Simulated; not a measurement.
## Angle-resolved view of the (001) face of SrAlSi (slab Sr3Al4Si4)

Wanted: the bands by layer, the work function or ionisation potential, and valence spectra of the (001) face of SrAlSi (slab Sr3Al4Si4).

Program: an electronic-structure code. Level of theory: DFT, PBEsol, plane-wave PAW, default files, scalar-relativistic. Results are calculated unless marked as measured.

### Step 1. Set-up

The cell holds 11 atoms: 4 Al, 4 Si and 3 Sr. Its edges and angles: a = 4.250 Å, b = 4.250 Å, c = 28.338 Å, α = 90.0°, β = 90.0°, γ = 120.0°. It derives from SrAlSi. How the cell was made: not stoichiometric; both faces alike. Regions: L1, 2 atoms (1 Al and 1 Si); L2, 1 atom (1 Sr); L3, 2 atoms (1 Si and 1 Al); mid, 1 atom (1 Sr); rest, 5 atoms (2 Al, 2 Si and 1 Sr). Vacuum lies along c.

As a file:

```cif
data_structure
_symmetry_space_group_name_H-M 'P 1'
_symmetry_Int_Tables_number 1
_cell_length_a 4.2498
_cell_length_b 4.2498
_cell_length_c 28.3385
_cell_angle_alpha 90.000
_cell_angle_beta 90.000
_cell_angle_gamma 120.000
_cell_volume 443.24
loop_
_atom_site_label
_atom_site_type_symbol
_atom_site_fract_x
_atom_site_fract_y
_atom_site_fract_z
_atom_site_occupancy
Al1 Al 0.33333 0.66667 0.75299 1
Si2 Si 0.66667 0.33333 0.75299 1
Sr3 Sr 0.00000 0.00000 0.66866 1
Al4 Al 0.33333 0.66667 0.58433 1
Si5 Si 0.66667 0.33333 0.58433 1
Sr6 Sr 0.00000 0.00000 0.50000 1
Al7 Al 0.33333 0.66667 0.41567 1
Si8 Si 0.66667 0.33333 0.41567 1
Sr9 Sr 0.00000 0.00000 0.33134 1
Al10 Al 0.33333 0.66667 0.24701 1
Si11 Si 0.66667 0.33333 0.24701 1
```

### Step 2. Relaxing the atoms

The cut or typed positions aren't at rest, and spectra shift with geometry, so the relaxation comes first. 5 atoms are held to stand for the bulk.

input.yaml reads:

```yaml
crystal:
  lattice:
    - [4.2497802178, 0.0, 0.0]
    - [-2.1248901089, 3.6804176291, 0.0]
    - [0.0, 0.0, 28.33848827]
  atoms:
    - { symbol: Al, position: [0.333333333, 0.666666667, 0.752986118] }
    - { symbol: Si, position: [0.666666667, 0.333333333, 0.752986118] }
    - { symbol: Sr, position: [0.0, 0.0, 0.668657412] }
    - { symbol: Al, position: [0.333333333, 0.666666667, 0.584328706] }
    - { symbol: Si, position: [0.666666667, 0.333333333, 0.584328706] }
    - { symbol: Sr, position: [0.0, 0.0, 0.5] }
    - { symbol: Al, position: [0.333333333, 0.666666667, 0.415671294] }
    - { symbol: Si, position: [0.666666667, 0.333333333, 0.415671294] }
    - { symbol: Sr, position: [0.0, 0.0, 0.331342588] }
    - { symbol: Al, position: [0.333333333, 0.666666667, 0.247013882] }
    - { symbol: Si, position: [0.666666667, 0.333333333, 0.247013882] }
kpoints:
  mp_grid: { grid: [12, 12, 1] }
scf:
  occupations: { method: fermi_dirac, width: 0.05 }
  n_extra_bands: 10
hamiltonian:
  xc: pbesol
  pseudopotentials: { kind: paw }
output:
  forces: true
  write_potential: true
  volumetric_format: []
relax:
  f_tol: 0.03
  max_steps: 45
  constraints: [{ sites: [3, 4, 5, 6, 7] }]
```

Run with:

```sh
$ dft run input.yaml --threads 2 --pin off --max-ram 4096MiB --backend cpu --events-out ev --progress --plain --runs-dir out
```

Numbers of over 12 decimals in the logs are rounded to 6 here.

Output:

```text
scf.n_extra_bands = 10 over 29 filled bands (N_el = 58.0): the run solves 39 bands
Engine: dft, aarch64-unknown-linux-gnu
Pseudopotentials: kind: paw
Pseudopotential: Al, paw, valence charge 3, recommended cutoff 420 eV (normal), Al.paw
Pseudopotential: Si, paw, valence charge 4, recommended cutoff 420 eV (normal), Si.paw
Pseudopotential: Sr, paw, valence charge 10, recommended cutoff 420 eV (normal), Sr.paw
Functional definition: PBEsol
  exchange = pbesol_x
  correlation = pbesol_c
Crystal: 11 atoms, lattice volume = 443.241 Å³
Basis set: ecut = 420 eV, 8633 PW (Γ), exchange–correlation on 60×60×384 points (8 copies of the dense FFT grid, shifted against one another)
Bands: 39, of which v1, the nominal top of the filled ones, is band 29 counted from 1 (28 counted from 0)
Symmetry: 12 space group operations
Space group: P-6m2 (ITA 187), of the structure as read, at distance tolerance 7.6e-5 Å
k-points: 19 of 144 (time reversal used)
Non-local potential: Al, projectors of the file, l = 0: 2, l = 1: 2, l = 2: 1
Non-local potential: Si, projectors of the file, l = 0: 2, l = 1: 2, l = 2: 2
Non-local potential: Sr, projectors of the file, l = 0: 3, l = 1: 2, l = 2: 2
PAW form: soft (Blöchl's): semilocal exchange-correlation on the pseudo side does not see the compensation charge
PAW frozen core: Al, regenerated for the run's functional, and the local potential with it (the file was generated under x = pbe(κ = 0.804, μ = 0.219515), c = pbe(β = 0.066725))
PAW frozen core: Si, regenerated for the run's functional, and the local potential with it (the file was generated under x = pbe(κ = 0.804, μ = 0.219515), c = pbe(β = 0.066725))
PAW frozen core: Sr, regenerated for the run's functional, and the local potential with it (the file was generated under x = pbe(κ = 0.804, μ = 0.219515), c = pbe(β = 0.066725))
PAW one-centre angular grid: Al, 110 points (default); XC on 64 Gauss nodes
PAW one-centre angular grid: Si, 110 points (default); XC on 64 Gauss nodes
PAW one-centre angular grid: Sr, 110 points (default); XC on 64 Gauss nodes
Initial density: superposition of atomic densities (neutral atoms: chi_scale 0, normalization atom), corrected by the library's trained network
Initial wavefunctions: pseudopotential atomic-orbital guess
Functional: x = pbesol(κ = 0.804, μ = 0.123457), c = pbesol(β = 0.046)
SCF iter   1: F=—  HF=-15062.851707 eV  |F-HF|=—  |Δ(HF+E_count)|=         —  Δρ=3.58e-3  dr2=9.88e-1  ethr=1.77e-3  ⟨swp⟩=15.2  Hψ=5396  notcnv=0  defer=10
preconditioner: auto → LDOS  [metal: Δε(μ)=0.084 eV  Ē_g=5.747 eV  σ=0.050 eV  W_gap=0.37  n_scr=70 (ndim 8)  ℏωp=10.3 eV  f_vac=0.346  D(μ)=3.21/eV (n_scr^D=10)  β→1.0]
SCF iter   2: F=—  HF=-15062.761341 eV  |F-HF|=—  |Δ(HF+E_count)|=   9.04e-2  Δρ=1.81e-3  dr2=1.46e-1  ethr=1.70e-3  ⟨swp⟩=3.7  Hψ=1136  notcnv=0  defer=37
SCF iter   3: F=—  HF=-15062.749740 eV  |F-HF|=—  |Δ(HF+E_count)|=   1.16e-2  Δρ=6.66e-4  dr2=1.64e-2  ethr=2.51e-4  ⟨swp⟩=3.1  Hψ=1089  notcnv=0  defer=37
SCF iter   4: F=—  HF=-15062.748784 eV  |F-HF|=—  |Δ(HF+E_count)|=   9.56e-4  Δρ=2.12e-4  dr2=1.17e-3  ethr=2.83e-5  ⟨swp⟩=2.0  Hψ=874  notcnv=0  defer=37
SCF iter   5: F=—  HF=-15062.748645 eV  |F-HF|=—  |Δ(HF+E_count)|=   1.39e-4  Δρ=6.19e-5  dr2=2.11e-5  ethr=2.02e-6  ⟨swp⟩=2.3  Hψ=1103  notcnv=0  defer=37
SCF iter   6: F=-15062.748650 eV  HF=-15062.748652 eV  |F-HF|=1.62e-6  |Δ(HF+E_count)|=   6.58e-6  Δρ=1.73e-5  dr2=3.50e-6  ethr=3.64e-8  ⟨swp⟩=14.4  Hψ=8108  notcnv=0
SCF 1 converged in 6 iterations: F = -15062.748650 eV  dr2 = 3.50e-6
  greatest PAW one-centre occupation: 0.987 electrons in one spin orbital (limit 2), on the Sr atom at site 8 (counted from 0), in its partial waves of l = 0
relax step   1: F+E_penalty+E_count = -15062.74865030 eV  Δ(F+E_penalty+E_count) = +0.000e0 eV  max|allowed force component| = 4.701e-1 eV/Å  Δτ_max = 0.0000 Å  (6 SCF iters, dr2 threshold 2.25e-5 eV, accepted)
Initial density: handed on by an earlier stage of this run
Initial wavefunctions: those handed on with the density
iter 1 solved again at ethr=4.11e-4 eV; its pass at ethr=3.10e-3 eV (dr2=2.38e-1 eV) is discarded
SCF iter   1: F=—  HF=-15062.889996 eV  |F-HF|=—  |Δ(HF+E_count)|=         —  Δρ=2.67e-3  dr2=2.36e-1  ethr=4.11e-4  ⟨swp⟩=2.1  Hψ=2867  notcnv=0  defer=40
preconditioner: auto → LDOS  [metal: Δε(μ)=0.096 eV  Ē_g=5.780 eV  σ=0.050 eV  W_gap=0.43  n_scr=70 (ndim 8)  ℏωp=10.3 eV  f_vac=0.348  D(μ)=3.51/eV (n_scr^D=10)  β→1.0]
SCF iter   2: F=—  HF=-15062.887688 eV  |F-HF|=—  |Δ(HF+E_count)|=   2.31e-3  Δρ=2.46e-3  dr2=2.08e-1  ethr=4.07e-4  ⟨swp⟩=3.6  Hψ=1324  notcnv=0  defer=40
SCF iter   3: F=—  HF=-15062.855004 eV  |F-HF|=—  |Δ(HF+E_count)|=   3.27e-2  Δρ=2.75e-4  dr2=5.25e-4  ethr=3.59e-4  ⟨swp⟩=3.0  Hψ=1135  notcnv=0  defer=40
SCF iter   4: F=—  HF=-15062.854710 eV  |F-HF|=—  |Δ(HF+E_count)|=   2.94e-4  Δρ=6.12e-5  dr2=3.29e-5  ethr=9.05e-7  ⟨swp⟩=3.0  Hψ=1370  notcnv=0  defer=40
SCF iter   5: F=-15062.854715 eV  HF=-15062.854715 eV  |F-HF|=3.70e-7  |Δ(HF+E_count)|=   4.58e-6  Δρ=1.95e-5  dr2=1.82e-6  ethr=2.38e-8  ⟨swp⟩=14.6  Hψ=8259  notcnv=0
SCF 2 converged in 5 iterations: F = -15062.854715 eV  dr2 = 1.82e-6
relax step   2: F+E_penalty+E_count = -15062.85471508 eV  Δ(F+E_penalty+E_count) = -1.061e-1 eV  max|allowed force component| = 2.444e-1 eV/Å  Δτ_max = 0.1449 Å  (5 SCF iters, dr2 threshold 1.38e-5 eV, accepted)
SCF iter   1: F=—  HF=-15062.888527 eV  |F-HF|=—  |Δ(HF+E_count)|=         —  Δρ=7.67e-4  dr2=1.23e-2  ethr=1.13e-3  ⟨swp⟩=3.8  Hψ=1693  notcnv=0  defer=41
preconditioner: auto → LDOS  [metal: Δε(μ)=0.094 eV  Ē_g=5.784 eV  σ=0.050 eV  W_gap=0.42  n_scr=70 (ndim 8)  ℏωp=10.3 eV  f_vac=0.345  D(μ)=3.34/eV (n_scr^D=10)  β→1.0]
SCF iter   2: F=—  HF=-15062.887500 eV  |F-HF|=—  |Δ(HF+E_count)|=   1.03e-3  Δρ=2.33e-4  dr2=6.37e-4  ethr=2.12e-5  ⟨swp⟩=2.2  Hψ=1149  notcnv=0  defer=40
SCF iter   3: F=—  HF=-15062.887197 eV  |F-HF|=—  |Δ(HF+E_count)|=   3.04e-4  Δρ=1.19e-4  dr2=2.33e-4  ethr=1.10e-6  ⟨swp⟩=2.1  Hψ=1048  notcnv=0  defer=40
SCF iter   4: F=—  HF=-15062.887160 eV  |F-HF|=—  |Δ(HF+E_count)|=   3.70e-5  Δρ=4.03e-5  dr2=5.11e-5  ethr=4.01e-7  ⟨swp⟩=2.0  Hψ=977  notcnv=0  defer=40
SCF iter   5: F=-15062.887153 eV  HF=-15062.887155 eV  |F-HF|=2.38e-6  |Δ(HF+E_count)|=   4.95e-6  Δρ=1.36e-5  dr2=3.22e-6  ethr=6.44e-9  ⟨swp⟩=12.5  Hψ=7345  notcnv=0
SCF 3 converged in 5 iterations: F = -15062.887153 eV  dr2 = 3.22e-6
  greatest PAW one-centre occupation: 0.987 electrons in one spin orbital (limit 2), on the Sr atom at site 2 (counted from 0), in its partial waves of l = 0
relax step   3: F+E_penalty+E_count = -15062.88715261 eV  Δ(F+E_penalty+E_count) = -3.244e-2 eV  max|allowed force component| = 9.103e-2 eV/Å  Δτ_max = 0.0746 Å  (5 SCF iters, dr2 threshold 3.73e-6 eV, accepted)
[...]
relax step   4: F+E_penalty+E_count = -15062.89245905 eV  Δ(F+E_penalty+E_count) = -5.306e-3 eV  max|allowed force component| = 2.256e-2 eV/Å  Δτ_max = 0.0344 Å  (6 SCF iters, dr2 threshold 1.15e-6 eV, accepted)
iter 1 solved again at ethr=9.76e-11 eV; its pass at ethr=3.10e-3 eV (dr2=5.66e-8 eV) is discarded
SCF iter   1: F=—  HF=-15062.892512 eV  |F-HF|=—  |Δ(HF+E_count)|=         —  Δρ=2.20e-6  dr2=5.64e-8  ethr=9.76e-11  ⟨swp⟩=1.0  Hψ=1938  notcnv=0  defer=40
preconditioner: auto → LDOS  [metal: Δε(μ)=0.096 eV  Ē_g=5.774 eV  σ=0.050 eV  W_gap=0.43  n_scr=70 (ndim 8)  ℏωp=10.3 eV  f_vac=0.345  D(μ)=3.32/eV (n_scr^D=10)  β→1.0]
SCF iter   2: F=-15062.892459 eV  HF=-15062.892459 eV  |F-HF|=1.74e-8  |Δ(HF+E_count)|=   5.31e-5  Δρ=9.77e-7  dr2=2.40e-8  ethr=9.73e-11  ⟨swp⟩=11.8  Hψ=5565  notcnv=0
SCF 5 converged in 2 iterations: F = -15062.892459 eV  dr2 = 2.40e-8
relax step   5: F+E_penalty+E_count = -15062.89245906 eV  Δ(F+E_penalty+E_count) = -1.185e-8 eV  max|allowed force component| = 2.254e-2 eV/Å  Δτ_max = 0.0000 Å  (2 SCF iters, accepted)
NSCF: frozen V_eff on 19 k-points
the band table was solved once a step of the walk had ended and its energy, with any forces and stress, was formed, with the checks that follow a solve (4727 applications of the Hamiltonian). They found nothing against the state; the energy, forces and stress were not computed again (output.eigenvalues in the input reference)
WARN: The output density's exchange-correlation potential varies sharply where the density is thin. Do not read a vacuum level from v_tot or v_xc, or from such a field of the output density. On a cell that repeats whose density bears no net charge and no dipole along the vacuum's axis use v_es (v_loc + v_h of the components); under efield.dipole_correction with no amplitude use v_es + v_field, which holds any externa [...]
SCF converged after 2 iterations
Free energy (F): -15062.892459 eV
Harris-Foulkes:  -15062.892459 eV  (|F-HF|=1.74e-8)
Internal energy: -15062.864402 eV  (E = F + TS)
E sigma→0 (E₀):  -15062.878431 eV
Entropy (-TS):   -0.028057 eV (-2.551 meV/atom)
Fermi energy:    2.250999 eV
--- Per-component energies (eV) ---
  E_band       = -519.686151
  E_kinetic    = 978.007747
  E_local      = -19034.014051  (includes V_loc(G=0)·N_el)
  E_nonlocal   = 755.626053
  E_hartree    = 8855.050476
  E_xc         = -884.986506
  E_vxc        = -780.293785  (∫ρ·V_xc dr)
  E_paw        = -11748.132904  (= ΣΔE_a)
  E_vpaw       = -149.129341  (= ΣTr[D̂ρ^β])
  E_aug_tail   = 0.000011  (compensation charges beyond the density's cutoff)
  E_ewald      = 6014.978930
  E_core_change = 0.605841  (= ΣΔE_core)
  E_smearing   = -0.028057  (= −TS)
  E_closure    = 0.000000  (closes the sum)
  Σ components = -15062.892459   (vs F -15062.892459, Δ=0.00e0)
--- Forces (eV/Å), atoms counted from 1 ---
  atom   1  Al     0.00000000    -0.00000000    -0.02253583
  atom   2  Si     0.00000000     0.00000000     0.00809496
  atom   3  Sr    -0.00000000     0.00000000     0.01504714
  atom   4  Al     0.00000000    -0.00000000    -0.05841963
  atom   5  Si    -0.00000000     0.00000000    -0.08190509
  atom   6  Sr     0.00000000     0.00000000     0.00000000
  atom   7  Al     0.00000000    -0.00000000     0.05841963
  atom   8  Si    -0.00000000     0.00000000     0.08190509
  atom   9  Sr     0.00000000     0.00000000    -0.01504714
  atom  10  Al    -0.00000000    -0.00000000     0.02253583
  atom  11  Si     0.00000000     0.00000000    -0.00809496
  max |Σ_I F_I| component: 3.27e-16 eV/Å
--- Band table (eV; the first three rows and the last of 19) ---
  k-point 0: bands = [... 25 lower, 1.8543, 1.8619, 1.8619, 2.6129, 3.2915, 3.3861, 3.6918, 3.6918, ... 6 higher]
  k-point 1: bands = [... 25 lower, 1.3113, 1.7322, 1.7331, 2.7214, 3.4221, 3.6435, 3.8816, 3.9794, ... 6 higher]
  k-point 2: bands = [... 25 lower, 0.8590, 1.4653, 1.4657, 2.7018, 3.1425, 3.5884, 3.8231, 3.9792, ... 6 higher]
  k-point 18: bands = [... 25 lower, 1.0253, 1.5381, 1.8863, 1.9589, 2.0024, 2.9400, 3.0158, 4.6972, ... 6 higher]
--- Relaxed structure (5 steps of the walk, 5 accepted, 0 SCFs on fresh bases) ---
  F+E_penalty+E_count = -15062.89245906 eV   max|allowed force component| = 2.254e-2 eV/Å
  atoms:
    - { symbol: Al, position: [0.333333, 0.666667, 0.756697] }
    - { symbol: Si, position: [0.666667, 0.333333, 0.745776] }
    - { symbol: Sr, position: [0, 0, 0.669958] }
    - { symbol: Al, position: [0.333333, 0.666667, 0.584328706] }
    - { symbol: Si, position: [0.666667, 0.333333, 0.584328706] }
    - { symbol: Sr, position: [0.0, 0.0, 0.5] }
    - { symbol: Al, position: [0.333333, 0.666667, 0.415671294] }
    - { symbol: Si, position: [0.666667, 0.333333, 0.415671294] }
    - { symbol: Sr, position: [0, 0, 0.330042] }
    - { symbol: Al, position: [0.333333, 0.666667, 0.243303] }
    - { symbol: Si, position: [0.666667, 0.333333, 0.254224] }
```

It took 73 s on 2 threads of Arm Neoverse V1, shared host; peak memory 0.7 GiB.

The steps of the relaxation:

```tsv
step	energy less that of the first step (eV)	largest force component (eV/Å)
1	0.0000	0.4701
2	-0.1061	0.2444
3	-0.1385	0.0910
4	-0.1438	0.0226
5	-0.1438	0.0225
```

Forces are held to the 12 operations that the run works with; a distortion that breaks them can't arise in this run.

The atoms that moved most (Å):

```tsv
atom	dx	dy	dz	length
Si11	0.000	0.000	0.204	0.204
Si2	0.000	0.000	-0.204	0.204
Al1	0.000	0.000	0.105	0.105
Al10	0.000	0.000	-0.105	0.105
Sr3	0.000	0.000	0.037	0.037
Sr9	0.000	0.000	-0.037	0.037
```

Numbers from this step:

* free energy: -15062.8925 eV
* energy at zero smearing: -15062.8784 eV
* smearing term TS: 0.02806 eV
* Fermi energy: 2.251 eV
* symmetry operations: 12
* work function, upper face: 4.590 eV
* work function, lower face: 4.590 eV

The relaxation ends 13 meV an atom lower, with a largest force component of 0.023 eV/Å on the free atoms.

(Part 1 of 3 ends here.)

[Logs are printed without paths, hosts, clocks, repeated set-up lines and the standing remarks that a program may print on its own settings, such as how far it seeks lower states.]

[Hosts, paths, dates, database ids (printed as entryN), source tags and the programs' standing remarks are cut or masked in the printed files.]

[Maps of the electrostatic potential energy from the program leave out the sawtooth potential of an applied field or a dipole correction, so their vacuum need not be flat; work functions include it.]
